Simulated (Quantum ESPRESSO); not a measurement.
**Carriers in Si**

How do electrons and holes move in Si? Find the band edges, their curvature and the transport coefficients against doping.

Method: DFT PBEsol, scalar-relativistic, plane waves, GBRV ultrasoft pseudopotentials, in Quantum ESPRESSO 7.5.

The experiments to compare with:

For Si, diamond cubic (unstructured n-type silicon wafer, reference for black silicon, 300 K), “Enhanced near-infrared absorber: two-step fabricated structured black silicon and its device application” (2018, pmc:6179974) gives, by absorptance spectroscopy with Tauc analysis: band gap (indirect optical gap from Tauc plot of Kubelka-Munk function) 1.12 eV [Extrapolated Tauc tangent of Kubelka-Munk function at room temperature; phonon-assisted …].

This is a report of a sequence of runs, with most program output left out.

### Step 1. Set-up

The structure is cubic, space group Fd-3m (No. 227). Conventional cell: a = 5.431 Å, b = 5.431 Å, c = 5.431 Å, α = 90.00°, β = 90.00°, γ = 90.00°. Si has 4 Si at 2.35 Å nearest.

As a file:

```cif
data_structure
_symmetry_space_group_name_H-M 'P 1'
_symmetry_Int_Tables_number 1
_cell_length_a 3.8403
_cell_length_b 3.8403
_cell_length_c 3.8403
_cell_angle_alpha 60.000
_cell_angle_beta 60.000
_cell_angle_gamma 60.000
_cell_volume 40.05
loop_
_atom_site_label
_atom_site_type_symbol
_atom_site_fract_x
_atom_site_fract_y
_atom_site_fract_z
_atom_site_occupancy
Si1 Si 0.00000 0.00000 0.00000 1
Si2 Si 0.25000 0.25000 0.25000 1
```

### Step 2. A first look on a coarse mesh

A coarse mesh with broad smearing shows cheaply whether there is a gap and how far the cell is from rest. The later settings follow from it.

Contents of probe.in:

```
&CONTROL
  calculation = 'scf'
  prefix      = 'x'
  outdir      = './tmp'
  pseudo_dir  = './pseudo'
  tprnfor     = .true.
  tstress     = .true.
  verbosity   = 'high'
/
&SYSTEM
  ibrav       = 0
  nat         = 2
  ntyp        = 1
  ecutwfc     = 40.0
  ecutrho     = 240.0
  occupations = 'smearing'
  smearing    = 'gaussian'
  degauss     = 0.01
/
&ELECTRONS
  conv_thr         = 1.0d-07
  mixing_beta      = 0.7
  electron_maxstep = 100
/
ATOMIC_SPECIES
 Si     28.0850  Si.upf
CELL_PARAMETERS angstrom
     0.000000000    2.715500000    2.715500000
     2.715500000    0.000000000    2.715500000
     2.715500000    2.715500000    0.000000000
ATOMIC_POSITIONS crystal
 Si     0.000000000   0.000000000   0.000000000
 Si     0.250000000   0.250000000   0.250000000
K_POINTS automatic
 6 6 6 0 0 0
```

Run with:

```bash
$ OMP_NUM_THREADS=1 mpirun -n 4 pw.x -nk 4 -in probe.in > probe.out
```

The job ended after 1.6 s (4 MPI ranks of Arm Neoverse V1, shared host; peak memory 0.08 GiB; 5.9 s of CPU time).

Numbers from this step:

```yaml
free_energy: -260.1152 eV
energy_per_atom: -130.0576 eV
volume_per_atom: 20.02 Å³
pressure: 0.132 GPa
gap_on_the_ground_state_mesh: 0.5940 eV
```

The cell starts near rest (0.1 GPa), and the mesh shows a gap of 0.59 eV.

### Step 3. Relaxation

Gaps and masses hang on the geometry, which is therefore relaxed at this level first.

Contents of relax.in:

```
&CONTROL
  calculation   = 'vc-relax'
  prefix        = 'x'
  outdir        = './tmp'
  pseudo_dir    = './pseudo'
  tprnfor       = .true.
  tstress       = .true.
  forc_conv_thr = 2.0d-05
  etot_conv_thr = 1.0d-07
  nstep         = 40
/
&SYSTEM
  ibrav       = 0
  nat         = 2
  ntyp        = 1
  ecutwfc     = 40.0
  ecutrho     = 240.0
  occupations = 'fixed'
  nbnd        = 6
/
&ELECTRONS
  conv_thr         = 1.0d-11
  mixing_beta      = 0.7
  electron_maxstep = 100
/
&IONS
/
&CELL
  press_conv_thr = 0.1
/
ATOMIC_SPECIES
 Si     28.0850  Si.upf
CELL_PARAMETERS angstrom
     0.000000000    2.715500000    2.715500000
     2.715500000    0.000000000    2.715500000
     2.715500000    2.715500000    0.000000000
ATOMIC_POSITIONS crystal
 Si     0.000000000   0.000000000   0.000000000
 Si     0.250000000   0.250000000   0.250000000
K_POINTS automatic
 10 10 10 0 0 0
```

Run with:

```bash
$ OMP_NUM_THREADS=1 mpirun -n 4 pw.x -nk 4 -in relax.in > relax.out
```

Elapsed: 6.7 s, on 4 MPI ranks; peak memory 0.08 GiB; 27 s of CPU time.

Little changed from the start: no atom moved by 0.005 Å and no cell edge by 0.1 %.

This step gave:

* free energy: -260.1401 eV
* energy per atom: -130.0701 eV
* volume per atom: 20.04 Å³
* pressure: 0 GPa
* gap on the ground-state mesh: 0.4761 eV

### Step 4. Ground state

The self-consistent density of the unstrained cell, on which its band runs build.

Contents of scf.in:

```
&CONTROL
  calculation = 'scf'
  prefix      = 'x'
  outdir      = './tmp'
  pseudo_dir  = './pseudo'
  tprnfor     = .true.
  tstress     = .true.
/
&SYSTEM
  ibrav       = 0
  nat         = 2
  ntyp        = 1
  ecutwfc     = 40.0
  ecutrho     = 240.0
  occupations = 'fixed'
  nbnd        = 6
/
&ELECTRONS
  conv_thr         = 1.0d-12
  mixing_beta      = 0.7
  electron_maxstep = 100
/
ATOMIC_SPECIES
 Si     28.0850  Si.upf
CELL_PARAMETERS angstrom
     0.000000000    2.716060276    2.716060276
     2.716060276    0.000000000    2.716060276
     2.716060276    2.716060276    0.000000000
ATOMIC_POSITIONS crystal
 Si     0.000000000   0.000000000   0.000000000
 Si     0.250000000   0.250000000   0.250000000
K_POINTS automatic
 10 10 10 0 0 0
```

Run with:

```bash
$ OMP_NUM_THREADS=1 mpirun -n 4 pw.x -nk 4 -in scf.in > scf.out
```

Run time: 2.6 s. Hardware: 4 MPI ranks; peak memory 0.08 GiB.

At this level the gap is 0.48 eV on the k-mesh of the self-consistent run, which can miss the band edges.

### Step 5. Bands over the whole zone

Transport needs the bands over the whole zone. They are solved at fixed density on 18×18×18 points, with empty bands.

Contents of nscf.in:

```
&CONTROL
  verbosity = 'high'
  calculation = 'nscf'
  prefix      = 'x'
  outdir      = './tmp'
  pseudo_dir  = './pseudo'
/
&SYSTEM
  nbnd = 12
  ibrav       = 0
  nat         = 2
  ntyp        = 1
  ecutwfc     = 40.0
  ecutrho     = 240.0
  occupations = 'fixed'
/
&ELECTRONS
  diago_full_acc = .true.
  diago_thr_init = 1.0d-9
  conv_thr         = 1.0d-12
  mixing_beta      = 0.7
  electron_maxstep = 100
/
ATOMIC_SPECIES
 Si     28.0850  Si.upf
CELL_PARAMETERS angstrom
     0.000000000    2.716060276    2.716060276
     2.716060276    0.000000000    2.716060276
     2.716060276    2.716060276    0.000000000
ATOMIC_POSITIONS crystal
 Si     0.000000000   0.000000000   0.000000000
 Si     0.250000000   0.250000000   0.250000000
K_POINTS automatic
 18 18 18 0 0 0
```

Run with:

```bash
$ OMP_NUM_THREADS=1 mpirun -n 4 pw.x -nk 4 -in nscf.in > nscf.out
```

Elapsed: 8.3 s, on 4 MPI ranks; peak memory 0.08 GiB; 33 s of CPU time.

Numbers from this step:

```yaml
gap_on_the_band_mesh: 0.4761 eV
```

### Step 6. Bands along a path

The levels are followed along a path through the zone.

A path through the symmetry points, for the eye.

bands.in, as its differences from nscf.in of step 5:

```diff
@@ -2,3 +2,3 @@
   verbosity = 'high'
-  calculation = 'nscf'
+  calculation = 'bands'
   prefix      = 'x'
@@ -32,3 +32,12 @@
  Si     0.250000000   0.250000000   0.250000000
-K_POINTS automatic
- 18 18 18 0 0 0
+K_POINTS crystal
+ 50
+   0.000000000  0.000000000  0.000000000 1
+   0.062500000  0.000000000  0.062500000 1
+   0.125000000  0.000000000  0.125000000 1
+   0.187500000  0.000000000  0.187500000 1
+   0.250000000  0.000000000  0.250000000 1
+   0.312500000  0.000000000  0.312500000 1
+   0.375000000  0.000000000  0.375000000 1
+   0.437500000  0.000000000  0.437500000 1
+      [... 42 more points cut here ...]
```

Run with:

```bash
$ OMP_NUM_THREADS=1 mpirun -n 4 pw.x -nk 4 -in bands.in > bands.out
```

Run time: 3 s. Hardware: 4 MPI ranks; peak memory 0.08 GiB; 12 s of CPU time.

Electronic bands along the path, in eV, zero at the Fermi or highest occupied level of the dense run; v1 is the highest filled band, c1 the lowest empty one:

```
    point     v3     v2     v1    c1    c2     c3     c4
        Γ   0.00   0.00   0.00  2.52  2.52   2.52   3.30
  halfway  -3.52  -1.91  -1.91  1.04  3.03   5.72   5.72
        X  -7.83  -2.87  -2.87  0.60  0.60  10.05  10.05
  halfway  -7.68  -3.57  -2.76  0.73  1.76   9.00   9.38
        U  -7.24  -4.36  -2.44  1.10  4.05   7.42   7.95
jump to K  -7.24  -4.36  -2.44  1.10  4.05   7.42   7.95
  halfway  -4.21  -2.82  -0.74  2.91  3.78   4.06   5.61
        Γ   0.00   0.00   0.00  2.52  2.52   2.52   3.30
  halfway  -3.95  -0.77  -0.77  1.96  3.46   3.46   6.83
        L  -7.01  -1.20  -1.20  1.46  3.28   3.28   7.52
  halfway  -6.81  -3.49  -2.18  3.00  3.05   5.86   7.04
        W  -7.66  -3.90  -3.90  4.18  4.18   4.94   4.94
  halfway  -7.75  -3.46  -3.46  1.88  1.88   7.78   7.78
        X  -7.83  -2.87  -2.87  0.60  0.60  10.05  10.05
```

On this path the gap is indirect, 0.47 eV, with the valence top at Γ and the conduction bottom between Γ and X. The least direct gap is 2.52 eV.

### Step 7. Locating the extrema

An extremum need not lie on a mesh point. Small steps around each candidate give slope and curvature, and a Newton step moves towards the true extremum.

Contents of bands.in:

```
&CONTROL
  verbosity = 'high'
  calculation = 'bands'
  prefix      = 'x'
  outdir      = './tmp'
  pseudo_dir  = './pseudo'
/
&SYSTEM
  nbnd = 12
  ibrav       = 0
  nat         = 2
  ntyp        = 1
  ecutwfc     = 40.0
  ecutrho     = 240.0
  occupations = 'fixed'
/
&ELECTRONS
  diago_full_acc = .true.
  diago_thr_init = 1.0d-9
  conv_thr         = 1.0d-12
  mixing_beta      = 0.7
  electron_maxstep = 100
/
ATOMIC_SPECIES
 Si     28.0850  Si.upf
CELL_PARAMETERS angstrom
     0.000000000    2.716060276    2.716060276
     2.716060276    0.000000000    2.716060276
     2.716060276    2.716060276    0.000000000
ATOMIC_POSITIONS crystal
 Si     0.000000000   0.000000000   0.000000000
 Si     0.250000000   0.250000000   0.250000000
K_POINTS crystal
 19
   0.000000000  0.444444444  0.444444444 1
   0.000000000  0.468500706  0.468500706 1
   0.024056261  0.444444444  0.468500706 1
   0.024056261  0.468500706  0.444444444 1
   0.017010345  0.461454790  0.478465135 1
  -0.017010345  0.461454790  0.444444444 1
   0.017010345  0.478465135  0.461454790 1
  -0.017010345  0.444444444  0.461454790 1
   0.034020691  0.461454790  0.461454790 1
   0.000000000  0.427434099  0.461454790 1
   0.000000000  0.420388183  0.420388183 1
  -0.024056261  0.444444444  0.420388183 1
  -0.024056261  0.420388183  0.444444444 1
  -0.017010345  0.427434099  0.410423754 1
   0.017010345  0.427434099  0.444444444 1
  -0.017010345  0.410423754  0.427434099 1
   0.017010345  0.444444444  0.427434099 1
  -0.034020691  0.427434099  0.427434099 1
   0.000000000  0.461454790  0.427434099 1
```

It took 1.6 s on 4 MPI ranks; peak memory 0.08 GiB; 6 s of CPU time.

### Step 8. Locating the extrema

Contents of bands.in:

```
&CONTROL
  verbosity = 'high'
  calculation = 'bands'
  prefix      = 'x'
  outdir      = './tmp'
  pseudo_dir  = './pseudo'
/
&SYSTEM
  nbnd = 12
  ibrav       = 0
  nat         = 2
  ntyp        = 1
  ecutwfc     = 40.0
  ecutrho     = 240.0
  occupations = 'fixed'
/
&ELECTRONS
  diago_full_acc = .true.
  diago_thr_init = 1.0d-9
  conv_thr         = 1.0d-12
  mixing_beta      = 0.7
  electron_maxstep = 100
/
ATOMIC_SPECIES
 Si     28.0850  Si.upf
CELL_PARAMETERS angstrom
     0.000000000    2.716060276    2.716060276
     2.716060276    0.000000000    2.716060276
     2.716060276    2.716060276    0.000000000
ATOMIC_POSITIONS crystal
 Si     0.000000000   0.000000000   0.000000000
 Si     0.250000000   0.250000000   0.250000000
K_POINTS crystal
 19
   0.000000000  0.425271625  0.425271625 1
   0.000000000  0.433290379  0.433290379 1
   0.008018754  0.425271625  0.433290379 1
   0.008018754  0.433290379  0.425271625 1
   0.005670115  0.430941740  0.436611855 1
  -0.005670115  0.430941740  0.425271625 1
   0.005670115  0.436611855  0.430941740 1
  -0.005670115  0.425271625  0.430941740 1
   0.011340230  0.430941740  0.430941740 1
   0.000000000  0.419601510  0.430941740 1
   0.000000000  0.417252871  0.417252871 1
  -0.008018754  0.425271625  0.417252871 1
  -0.008018754  0.417252871  0.425271625 1
  -0.005670115  0.419601510  0.413931395 1
   0.005670115  0.419601510  0.425271625 1
  -0.005670115  0.413931395  0.419601510 1
   0.005670115  0.425271625  0.419601510 1
  -0.011340230  0.419601510  0.419601510 1
   0.000000000  0.430941740  0.419601510 1
```

Elapsed: 1.6 s, on 4 MPI ranks; peak memory 0.08 GiB.

### Step 9. Curvature at the band edges

Central differences along 13 directions give the curvature at each extremum. Two step lengths are used, which the caption names.

Contents of bands.in:

```
&CONTROL
  verbosity = 'high'
  calculation = 'bands'
  prefix      = 'x'
  outdir      = './tmp'
  pseudo_dir  = './pseudo'
/
&SYSTEM
  nbnd = 12
  ibrav       = 0
  nat         = 2
  ntyp        = 1
  ecutwfc     = 40.0
  ecutrho     = 240.0
  occupations = 'fixed'
/
&ELECTRONS
  diago_full_acc = .true.
  diago_thr_init = 1.0d-9
  conv_thr         = 1.0d-12
  mixing_beta      = 0.7
  electron_maxstep = 100
/
ATOMIC_SPECIES
 Si     28.0850  Si.upf
CELL_PARAMETERS angstrom
     0.000000000    2.716060276    2.716060276
     2.716060276    0.000000000    2.716060276
     2.716060276    2.716060276    0.000000000
ATOMIC_POSITIONS crystal
 Si     0.000000000   0.000000000   0.000000000
 Si     0.250000000   0.250000000   0.250000000
K_POINTS crystal
 159
   0.000000000  0.422441539  0.422441539 1
   0.000000000  0.439732516  0.439732516 1
   0.017290977  0.422441539  0.439732516 1
   0.017290977  0.439732516  0.422441539 1
   0.012226567  0.434668106  0.446894673 1
  -0.012226567  0.434668106  0.422441539 1
   0.012226567  0.446894673  0.434668106 1
  -0.012226567  0.422441539  0.434668106 1
      [... 151 more points cut here ...]
```

Wall time 7.5 s (4 MPI ranks); peak memory 0.08 GiB; 30 s of CPU time.

Numbers from this step:

```
gap                             : 0.4655 eV
least direct gap at the extrema : 2.521 eV
```

Principal masses from central differences at 0.008 and 0.03 1/Å; none where several bands meet, where no mass tensor could be fitted or where the gap at the point is too small for a parabola; 0.04 and 0.08 1/Å away from Γ, extrapolated to zero step, since the plane-wave count jumps with k. Band extrema:

```
      band     point  k1      k2      k3  valleys in the zone  degeneracy  E - E_VBM (eV)  direct gap there (eV)  m1 (m_e)  m2 (m_e)  m3 (m_e)  DOS mass of one valley (m_e)  conductivity mass (m_e)  non-parabolicity (1/eV)
conduction  Γ-X 0.84   0  0.4224  0.4224                    6           1          0.4655                  3.242     0.189     0.189     0.941                         0.323                    0.258                        -
conduction         L   0       0     0.5                    4           1           1.462                  2.666     0.125     0.125      1.82                         0.306                    0.182                        -
   valence         Γ   0       0       0                    1           3               0                  2.521         -         -         -                             -                        -                        -
```

Cartesian directions of the cell. Directional masses, by row:

```
      band     point  branch from the edge  offset from the edge (eV)  m along 100 (m_e)  m along 010 (m_e)  m along 001 (m_e)  m along 110 (m_e)  m along 101 (m_e)  m along 011 (m_e)  m along 111 (m_e)
conduction  Γ-X 0.84                     1                          0              0.947              0.189              0.189              0.315              0.315              0.189              0.257
conduction         L                     1                          0              0.182              0.182              0.182              0.331              0.126              0.126               0.14
   valence         Γ                     1                          0               0.26               0.26               0.26                2.7                2.7                2.7              0.656
   valence         Γ                     2                          0               0.26               0.26               0.26               0.26               0.26               0.26              0.656
   valence         Γ                     3                          0              0.166              0.166              0.166              0.105              0.105              0.105             0.0936
```

The band alignment (eV, zero at the valence-band maximum):

```
                     energy (eV)
conduction Γ-X 0.84         0.47
       conduction L         1.46
          valence Γ         0.00
          valence Γ         0.00
          valence Γ         0.00
```

The refined gap is 0.466 eV, 11 meV under the value on the ground-state mesh, which misses an extremum. The valence top is threefold here, which spin–orbit coupling would split.

(Part 1 of 2 ends here.)

[Launcher and loader lines and one remark on files are left out of these logs.]

[Logs are printed without paths, hosts, clocks, repeated set-up lines and the standing remarks that a program may print on its own settings, such as how far it seeks lower states.]

[Hosts, paths, dates, database ids (printed as entryN), source tags and the programs' standing remarks are cut or masked in the printed files.]
